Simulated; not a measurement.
# FeO (Wuestite): parallel and opposed starts, part 2 of 2

A self-consistent run ends on one state, which hangs on the start. Several orders of FeO (Wuestite) are therefore started and their energies compared.

Plane-wave spin-polarised DFT; first run at PBE with U = 4.5 eV on Fe d; each input names its own settings.

So far, largest site moment (μB): step 2 (start 1: ferro +) 3.48; step 3 (order 2, typed as antiferro q=(0,0,1/2) +−) 3.42.

### 4. Run 3 (antiferro q=(0,1/2,1/2) +−)

Level of this step: PBE with U = 4.5 eV on Fe d; plane-wave spin-polarised DFT, collinear, PAW, self-consistent single point; PAW set soft_1.

The density is converged from the given moments; the state reached depends on that start.

To compare like with like, the orbital state of the lowest run so far is carried over.

The cell is doubled to 4 atoms to hold this order.

This run holds the same structure in another cell (b 3.041 → 6.081 Å, c 6.081 → 5.266 Å, α 60.0 → 30.0°, β 60.0 → 54.7°).

The input, input.yaml:

```yaml
crystal:
  lattice:
    - [0.0, 2.15, 2.15]
    - [4.3, 0.0, 4.3]
    - [4.3, 2.15, 2.15]
  atoms:
    - { symbol: Fe, position: [0.0, 0.0, 0.0], spin: 4.0 }
    - { symbol: Fe, position: [0.0, 0.5, 0.0], spin: -4.0 }
    - { symbol: O, position: [0.5, 0.0, 0.5] }
    - { symbol: O, position: [0.5, 0.5, 0.5] }
magnetization:
  spin_polarized: true
kpoints:
  mp_grid: { grid: [10, 5, 10] }
hamiltonian:
  xc: pbe
  hubbard:
    occupation_matrices:
      a0_more:
        matrix:
          - [0.9937, 0.0001, 0.0001, 0.0, 0.0]
          - [0.0001, 0.9968, -0.0012, 0.0001, -0.0002]
          - [0.0001, -0.0012, 0.9968, -0.0001, -0.0002]
          - [0.0, 0.0001, -0.0001, 0.994, 0.0]
          - [0.0, -0.0002, -0.0002, 0.0, 0.9972]
      a0_less:
        matrix:
          - [0.1186, 0.0011, 0.0011, 0.0, 0.0113]
          - [0.0011, 0.5139, 0.4713, -0.0006, 0.0229]
          - [0.0011, 0.4713, 0.5139, 0.0006, 0.0229]
          - [0.0, -0.0006, 0.0006, 0.1342, 0.0]
          - [0.0113, 0.0229, 0.0229, 0.0, 0.0399]
    sites:
      - { site: 0, l: d, u_eff: 4.5, starting_ns: [{ spin: up, occupation_matrix: a0_more }, { spin: down, occupation_matrix: a0_less }] }
      - { site: 1, l: d, u_eff: 4.5, starting_ns: [{ spin: up, occupation_matrix: a0_less }, { spin: down, occupation_matrix: a0_more }] }
    projectors: ortho-atomic
  pseudopotentials: { kind: paw, paw: { folder: soft_1 } }
scf:
  occupations: { method: fermi_dirac, width: 0.05 }
  lower_state_search: "off"
checkpoint:
  write: ground.run
  compress: false
  write_wavefunctions: false
  write_every: 100000
```

Command:

```console
dft run input.yaml --threads 4 --pin off --max-ram 8192MiB --backend cpu --events-out ev --progress --plain --runs-dir out
```

Numbers of over 12 decimals in the logs are rounded to 6 here.

The log of the run:

```text
[...]
Free energy (F): -10091.683612 eV
[...]
Internal energy: -10091.683612 eV  (E = F + TS)
E sigma→0 (E₀):  -10091.683612 eV
Entropy (-TS):   -0.000000 eV (-0.000 meV/atom)
Fermi energy:    14.560186 eV
[...]
--- Specified on-site occupations, and those of the state reported ---
  electrons in the specified blocks: 12.5980 specified, 12.5500 found
[...]
Occupation matrices written to <dir>
[key lines of the parts left out:]
SCF converged after 23 iterations
Magnetization: 0.0000 μB (22.0000 up, 22.0000 down)
```

It took 11 s on 4 threads of Arm Neoverse V1, shared host; peak memory 0.69 GiB; 41 s of CPU time.

Site moment by atom:

| atom | site moment (μB) |
| --- | --- |
| Fe1 | 3.46 |
| Fe2 | -3.46 |
| O3 | -0.05 |
| O4 | 0.05 |

The run ends antiferromagnetic, with moments up to 3.46 μB, 2.25 meV an atom below the first run in free energy.

### 5. Order 4, typed as ferro +

An open shell under U can end in several orbital states, so this order is run again from the occupation matrices of the lowest run so far.

Edit input.yaml of step 4 so:

```diff
@@ -3,8 +3,6 @@
     - [0.0, 2.15, 2.15]
-    - [4.3, 0.0, 4.3]
-    - [4.3, 2.15, 2.15]
+    - [2.15, 0.0, 2.15]
+    - [2.15, 2.15, 0.0]
   atoms:
     - { symbol: Fe, position: [0.0, 0.0, 0.0], spin: 4.0 }
-    - { symbol: Fe, position: [0.0, 0.5, 0.0], spin: -4.0 }
-    - { symbol: O, position: [0.5, 0.0, 0.5] }
     - { symbol: O, position: [0.5, 0.5, 0.5] }
@@ -13,3 +11,3 @@
 kpoints:
-  mp_grid: { grid: [10, 5, 10] }
+  mp_grid: { grid: [10, 10, 10] }
 hamiltonian:
@@ -34,3 +32,2 @@
       - { site: 0, l: d, u_eff: 4.5, starting_ns: [{ spin: up, occupation_matrix: a0_more }, { spin: down, occupation_matrix: a0_less }] }
-      - { site: 1, l: d, u_eff: 4.5, starting_ns: [{ spin: up, occupation_matrix: a0_less }, { spin: down, occupation_matrix: a0_more }] }
     projectors: ortho-atomic
```

The log of the run:

```text
[...]
Crystal: 2 atoms, lattice volume = 19.877 Å³
Basis set: ecut = 420 eV, 387 PW (Γ)
Bands: 17, of which v1, the nominal top of the filled ones, is band 11 counted from 1 (10 counted from 0)
Symmetry: 4 space group operations
k-points: 282 of 1000
[...]
Starting moments: Σ|m| = 4 μB on 1 of 2 sites
[...]
Free energy (F): -5045.829396 eV
[...]
Internal energy: -5045.829395 eV  (E = F + TS)
E sigma→0 (E₀):  -5045.829395 eV
Entropy (-TS):   -0.000001 eV (-0.000 meV/atom)
Fermi energy:    14.320945 eV
[...]
--- Specified on-site occupations, and those of the state reported ---
  electrons in the specified blocks: 6.2990 specified, 6.2765 found
[...]
Occupation matrices written to <dir>
[key lines of the parts left out:]
SCF converged after 28 iterations
Magnetization: 4.0000 μB (13.0000 up, 9.0000 down)
```

The job ended after 8.6 s (4 threads; peak memory 0.42 GiB; 31 s of CPU time).

The run ends ferromagnetic, with moments up to 3.48 μB, 3.95 meV an atom above the first run in free energy.

It lies 3.95 meV an atom above the earlier run of this order.

### 6. Ranking

Lowest of the starts tried; no proof of the ground state. Ranking, by row:

| typed order | final state | order kept | energy over the lowest (meV an atom) | energy (meV a magnetic atom) | largest moment (μB) | net moment (μB a cell) | atoms |
| --- | --- | --- | --- | --- | --- | --- | --- |
| antiferro q=(0,0,1/2) +- | antiferromagnetic | yes | 0 | 0 | 3.422 | 0 | 4 |
| antiferro q=(0,1/2,1/2) +- | antiferromagnetic | yes | 27.29 | 54.58 | 3.463 | 0 | 4 |
| ferro + | ferromagnetic | yes | 29.54 | 59.08 | 3.484 | 4 | 2 |

### 7. Summary of results

* lowest state found: antiferromagnetic (typed antiferro q=(0,0,1/2) +−)
* largest site moment in that state: 3.42 μB
* net moment a cell in that state: 0 μB
* next state: antiferromagnetic, 54.6 meV a magnetic atom higher

In words: Of the runs that finished, the antiferromagnetic state from the start «antiferro q=(0,0,1/2) +−» lies lowest, with moments up to 3.42 μB, 55 meV a magnetic atom below the next, another antiferromagnetic state. The moments on Fe change by no more than 2 % between the orders, so they keep their size. Some runs did not keep the orbital occupations they were started from; how far that moves their energies was not tested.

To bear in mind: Only the starts of this study were tried, which is no proof of the ground state: further patterns and wavevectors are not in the ranking. The cell is a database entry; whether it is the phase that this substance takes at low temperature was not checked, so the results belong to this structure alone. The program's own search for lower states was off in the run that this rests on.

[Logs and program files are shortened in this print: banners, set-up blocks, solver, clock and traceback lines can be left out without a mark of their own.]

[Logs are printed without paths, hosts, clocks, repeated set-up lines and the standing remarks that a program may print on its own settings, such as how far it seeks lower states.]

[Hosts, paths, dates, database ids (printed as entryN), source tags and the programs' standing remarks are cut or masked in the printed files.]

[Where a cell is said to come from a database of computed structures, the database is the Materials Project.]
